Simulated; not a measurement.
# Charge state +1 of Cu_i (void) in SiO2 (P3_121), part 2 of 2

One charge state (+1) of a interstitial in SiO2 (P3_121), run in a cell of 72 host atoms with 1 Cu put in.

Plane-wave PAW DFT, r2SCAN; relaxation and single points of a defect supercell at fixed charge in a uniform background.

So far: The structure; Geometry, r2SCAN.

**3. Single point**

Level of this step: plane-wave PAW DFT, r2SCAN; single point of a charged defect supercell on the structure relaxed with r2SCAN; PAW set soft_1.

Defect states can disperse in a cell of this size, so the energy is taken again at a 2×2×2 shifted mesh, on the relaxed structure. This run also reports how far each state near the gap is spread.

The sampling is now a 2×2×2 shifted mesh.

File qp1.point/input.yaml:

```yaml
crystal:
  checkpoint: "../qp1.relax.run"
  host: checkpoint
total_charge: 1
basis:
  ecutwfc: 500
  xc_grid: 2
hamiltonian:
  xc: r2scan
  pseudopotentials: { kind: paw, paw: { folder: soft_1 } }
kpoints:
  mp_grid: { grid: [2, 2, 2], shift: [0.5, 0.5, 0.5] }
scf:
  occupations: { method: fermi_dirac, width: 0.01 }
  max_iter: 60
output:
  forces: true
  eigenvalues: true
  charged_corrections:
    epsilon: [2.49, 2.49, 2.52]
    static_epsilon: [4.64, 4.64, 4.86]
    defect_position: [1.0, 0.173454, 0.083333]
  eigenstates: { localisation: true }
  populations: true
  band_densities: [{ bands: [v1, v1] }, { bands: [c1, c1] }]
  write_density: true
  write_potential: true
  volumetric_format: npy
checkpoint:
  read: "../qp1.relax.run"
  write: "../qp1.point.run"
  compress: false
  write_wavefunctions: false
  write_every: 100000
```

The run is started by

```
> dft run input.yaml --threads 4 --pin off --max-ram 15073MiB --backend cpu --events-out ev --progress --plain --runs-dir out
```

Numbers of over 12 decimals in the logs are rounded to 6 here.

What it wrote:

```text
[...]
crystal.checkpoint: the structure is that of <dir>, a `relax` run, at its step 11: its result, under r2scan at a charge of 1 e; 73 atoms read, 0 with a starting moment; crystal.structure_sha256 for this input is
[...]
Crystal: 73 atoms, lattice volume = 908.797 Å³
Basis set: ecut = 500 eV, 23025 PW (Γ), exchange–correlation on 144×144×160 points (8 copies of the dense FFT grid, shifted against one another)
Bands: 274, of which v1, the nominal top of the filled ones, is band 201 counted from 1 (200 counted from 0)
Symmetry: 1 space group operations
[...]
k-points: 4 of 8 (time reversal used)
[...]
Stability of the state it starts from, as read at its close in the unpolarized treatment: not read negative (Ritz values of 1 − χ₀K, real part plus size of imaginary part, from 0.95 to 1.4, by its mixing steps under no symmetry)
[...]
SCF iter   5: F=-49357.137876 eV  HF=-49357.137876 eV  |F-HF|=8.24e-9  |Δ(HF+E_count)|=   1.21e-8  Δρ=1.74e-6  dr2=2.48e-8  dr2_τ=8.70e-10  ethr=2.49e-11  ⟨swp⟩=14.2  Hψ=7506  notcnv=0
SCF 1 converged in 5 iterations: F = -49357.137876 eV  dr2 = 2.48e-8
[...]
SCF converged after 5 iterations
Free energy (F): -49357.137876 eV
[...]
Internal energy: -49357.137876 eV  (E = F + TS)
E sigma→0 (E₀):  -49357.137876 eV
Fermi energy:    6.832923 eV
[...]
--- Forces (eV/Å), atoms counted from 1 ---
  atom   1  Si    -0.00770696    -0.00701586     0.00096434
  atom   2  Si     0.00038221     0.00282086    -0.00108505
  [... 3 atoms left out ...]
  atom   6  O     -0.00328245     0.00578235    -0.00197972
  atom   7  O     -0.00498069     0.00098349    -0.00630944
  [... 3 atoms left out ...]
  atom  11  Si    -0.00602913    -0.00090614    -0.00131324
  [... 1 atom left out ...]
  atom  13  O      0.00596228     0.00067927     0.00439067
  [... 25 atoms left out ...]
  atom  39  Si     0.00983954     0.00065268    -0.00112131
  [... 4 atoms left out ...]
  atom  44  O      0.00299620     0.00004514     0.00105907
  [... 9 atoms left out ...]
  atom  54  O      0.00174526     0.00094742     0.00203288
  [... 4 atoms left out ...]
  atom  59  O     -0.00015365     0.00354225     0.00485438
  [... 13 atoms left out ...]
  atom  73  Cu     0.00356182    -0.00870620    -0.00098572
  max |Σ_I F_I| component: 1.32e-3 eV/Å
[...]
F Makov-Payne    = n/a  (the rows are of the electrons' constant alone; dft place-levels tells what screens the charge)
[...]
--- Band table (eV) ---
[...]
[... further k-points left out ...]
--- Löwdin populations: 73 sites ---
  site symbol       q [e]
     0     Si      2.2214
     1     Si      2.2090
  [... 3 atoms left out ...]
     5      O      6.7887
     6      O      6.7967
  [... 3 atoms left out ...]
    10     Si      2.2090
  [... 1 atom left out ...]
    12      O      6.7924
  [... 25 atoms left out ...]
    38     Si      2.2214
  [... 4 atoms left out ...]
    43      O      6.7924
  [... 9 atoms left out ...]
    53      O      6.7886
  [... 4 atoms left out ...]
    58      O      6.7968
  [... 13 atoms left out ...]
    72     Cu     18.2371
  spilling = 0.012994 (of n_electrons = 402.000000)
--- Band densities, each state counted as filled ---
  window                                       electrons  max residual (eV)  cut levels
  bands: [v1, v1]                               2.000000             1.1e-9           0
  bands: [c1, c1]                               2.000000             2.1e-4           0
```

It took 2.1 min on 4 threads of Arm Neoverse V1, shared host; peak memory 5.7 GiB.

Reading the cycles: dr2 is the Hartree energy of the density residual (eV), the measure of convergence; HF is the Harris–Foulkes estimate of the energy, which meets the free energy F at convergence.

Under r2SCAN at a 2×2×2 shifted mesh the largest force component on this structure is 0.02 eV/Å.

States next to the filling edge at the first k-point, on the run's own zero (eigenstates.tsv). The participation number counts the atoms that a state is spread over, of 73; bands count from 0.

```tsv
spin	band	energy (eV)	occupation	participation	largest share on	share
both	195	2.270	2.00	24.5	O16	0.10
both	196	4.043	2.00	1.1	Cu73	0.96
both	197	4.069	2.00	1.2	Cu73	0.91
both	198	4.182	2.00	1.1	Cu73	0.94
both	199	4.238	2.00	1.2	Cu73	0.91
both	200	4.808	2.00	1.4	Cu73	0.83
both	201	9.103	0.00	9.8	Cu73	0.29
both	202	9.953	0.00	50.7	Cu73	0.07
both	203	10.345	0.00	50.9	Cu73	0.04
both	204	10.447	0.00	52.8	O13	0.04
both	205	10.956	0.00	49.6	Cu73	0.06
```

Under r2SCAN at the first k-point of a 2×2×2 shifted mesh, the highest filled state is spread over 1 of 73 atoms, and the lowest empty one, 4.30 eV above it, is spread over 10 of 73 atoms.

Valence electrons by atom (Löwdin), nearest atoms first, with the excess over far atoms of the same element, which can also hold differences between inequivalent host sites (the log counts sites from 0):

```tsv
atom	distance from the centre (Å)	electrons	excess
Cu73	1.35	18.237	-
O54	2.18	6.789	0.002
O6	2.18	6.789	0.002
O59	2.38	6.797	0.010
O7	2.38	6.797	0.010
O13	2.41	6.792	0.005
O44	2.42	6.792	0.005
Si39	2.61	2.221	0.029
```

Smooth density of the highest filled band in the ab plane at fractional z = 0.083, through the centre, with atoms of O and Cu within 0.45 Å of it.

Values in Å⁻³, 13 rows by 16 columns, each cell a mean:
```
0.1 0.0 0.0 0.0 0.0 0.0 0.0 0.0 0.0 0.0 0.0 0.0 0.0 0.0 0.1 0.1
0.0 0.0 0.0 0.0 0.0 0.0 0.0 0.0 0.0 0.0 0.0 0.0 0.0 0.0 0.0 0.0
0.0 0.0 0.0 0.0 0.0 0.0 0.0 0.0 0.0 0.0 0.0 0.0 0.0 0.0 0.0 0.0
0.0 0.0 0.0 0.0 0.0 0.0 0.0 0.0 0.0 0.0 0.0 0.0 0.0 0.0 0.0 0.0
0.0 0.0 0.0 0.0 0.0 0.0 0.0 0.0 0.0 0.0 0.0 0.0 0.0 0.0 0.0 0.0
0.0 0.0 0.0 0.0 0.0 0.0 0.0 0.0 0.0 0.0 0.0 0.0 0.0 0.0 0.0 0.0
0.0 0.0 0.0 0.0 0.0 0.0 0.0 0.0 0.0 0.0 0.0 0.0 0.0 0.0 0.0 0.0
0.0 0.0 0.0 0.0 0.0 0.0 0.0 0.0 0.0 0.0 0.0 0.0 0.0 0.0 0.0 0.0
0.0 0.0 0.0 0.0 0.0 0.0 0.0 0.0 0.0 0.0 0.0 0.0 0.0 0.0 0.0 0.0
0.0 0.0 0.0 0.0 0.0 0.0 0.0 0.0 0.0 0.0 0.0 0.0 0.0 0.0 0.0 0.0
0.0 0.0 0.0 0.0 0.0 0.0 0.0 0.0 0.0 0.0 0.0 0.0 0.0 0.0 0.0 0.0
0.4 0.3 0.0 0.0 0.0 0.0 0.0 0.0 0.0 0.0 0.0 0.0 0.0 0.0 0.0 0.0
2.4 0.2 0.0 0.0 0.0 0.0 0.0 0.0 0.0 0.0 0.0 0.0 0.0 0.0 0.1 1.8
```
Columns run along a (9.8 Å), rows up along b (9.8 Å). Atoms in or near the plane, at fractional coordinates: O at (0.31, 0.44), O at (0.22, 0.14), O at (0.30, 0.93), O at (0.21, 0.63), O at (0.79, 0.43), O at (0.69, 0.13), O at (0.78, 0.92), O at (0.70, 0.63), Cu at (0.00, 0.04).

Smooth density of the lowest empty band in the ab plane at fractional z = 0.083, through the centre, with atoms of O and Cu within 0.45 Å of it.

Ten steps, logarithmic in the rise over the least value, from '_' (0.00 Å⁻³) to '@' (0.59 Å⁻³), each cell a mean:
```
..::::......____::::______________......__::++++..==++::
::::......____::--..____________....::..__==##**..----::
........______....______________....::::__--++::..::::::
..____________________________....::::::..______........
______________________________....::::::..____........__
______________________________....::::::..______________
______________________________..........________________
____________..__________________..____..::..____________
__________....______________________..----..____________
__________....________________________..________________
________________________________________________________
________________________________________________________
________________________________________________________
______________::--::______________________......________
______________::--..______________________....__________
____......__________......______________________________
......::::..____..........______________________________
::::----::....__..::::......________________________....
--====--::....__..::::......____________________....::--
========..==++....::::::....____________....____..::--==
====++--::##**....::::....____________::--::__..::--====
==****----**==__::::::..______________--::__..::--====--
@@%%**::....__......________________________....--==++%%
%%==--::________________________________..______..++##@@
```
Columns run along a (9.8 Å), rows up along b (9.8 Å). Atoms in or near the plane, at fractional coordinates: O at (0.31, 0.44), O at (0.22, 0.14), O at (0.30, 0.93), O at (0.21, 0.63), O at (0.79, 0.43), O at (0.69, 0.13), O at (0.78, 0.92), O at (0.70, 0.63), Cu at (0.00, 0.04).

Valence density in the ab plane at fractional z = 0.083, through the centre, with atoms of O and Cu within 0.45 Å of it. It is the smooth field of the valence electrons, not physical close to the nuclei.

Ten steps, logarithmic in the rise over the least value, from '_' (0 e/Å³) to '@' (49 e/Å³), each cell a mean:
```
--..________..::====--..________________..--==--::::==++
____________::==++++--..______________..--++++==::......
__________..::====--..________________::--++==::..______
____________..::::..__________________..::--::..________
____________......____________________......____________
____________......______________________....____________
__________..::::..____________________..::::..__________
________..--==--::__________________..--==--..__________
______..--++++--..________________..--++++--..__________
______..--==--::..________________::==++--::____________
______..::::....__..______________..::::....____________
________........::::::..____________........::::..______
____________..--==++--..________________..--====::..____
____________::==++++--..______________..::==++==::______
__________..::--==--..________________..--====::..______
____________..::::..__________________..::::::..________
______________....______________________....____________
______________....______________________......__________
__________..::::::..__________________..::::..__________
________..--====--..________________::====--..__________
..::....::==++==::________________..==++++--..__________
**++--..--====::..________________::====--::________..--
@@##--....::::..__________________..::::....______..--%%
%%++..________..::::::..____________..............::++%%
```
Columns run along a (9.8 Å), rows up along b (9.8 Å). Atoms in or near the plane, at fractional coordinates: O at (0.31, 0.44), O at (0.22, 0.14), O at (0.30, 0.93), O at (0.21, 0.63), O at (0.79, 0.43), O at (0.69, 0.13), O at (0.78, 0.92), O at (0.70, 0.63), Cu at (0.00, 0.04).

**4. Results**

```json
{"charge": "+1", "total moment": "none, the run has no spin polarisation", "energy gained in the first finished relaxation of this state as set up": "4.22 eV, from the start as set up", "largest displacement from the places given at the start": "1.35 Å", "neighbours of Cu73": "O 1.91, O 1.91, O 2.58, O 2.58, O 2.62, O 2.62 Å", "highest filled state at the first k-point": "spread over 1 of 73 atoms", "lowest empty state at the first k-point": "4.30 eV above it, spread over 10 of 73 atoms"}
```

At charge +1 the cell relaxes by 4.22 eV from its start (a figure that depends in part on that start) in its first finished relaxation; after the last one (r2SCAN) atoms stand up to 1.35 Å from the places given at the start; at the first k-point the highest filled state is spread over 1 of 73 atoms and the lowest empty one lies 4.30 eV above it. The energy fell by 4.220 eV from the randomly displaced start; against the sites as typed, Cu73 ends farthest off, by 1.35 Å, once the mean shift is taken out. Cu73 ends 1.35 Å from where it was put, so the defect's name tells the start alone. Limits: r2SCAN makes the gap too small and tends to spread out bound carriers.

[Logs are printed without paths, hosts, clocks, repeated set-up lines and the standing remarks that a program may print on its own settings, such as how far it seeks lower states.]

[Hosts, paths, dates, database ids (printed as entryN), source tags and the programs' standing remarks are cut or masked in the printed files.]

[A defect's name tells the site on which it was built; relaxed atoms can leave that site.]

[For some hosts the program warned that the k-mesh of the response run may be too coarse for force constants and the static dielectric constant; such warnings are not shown here.]
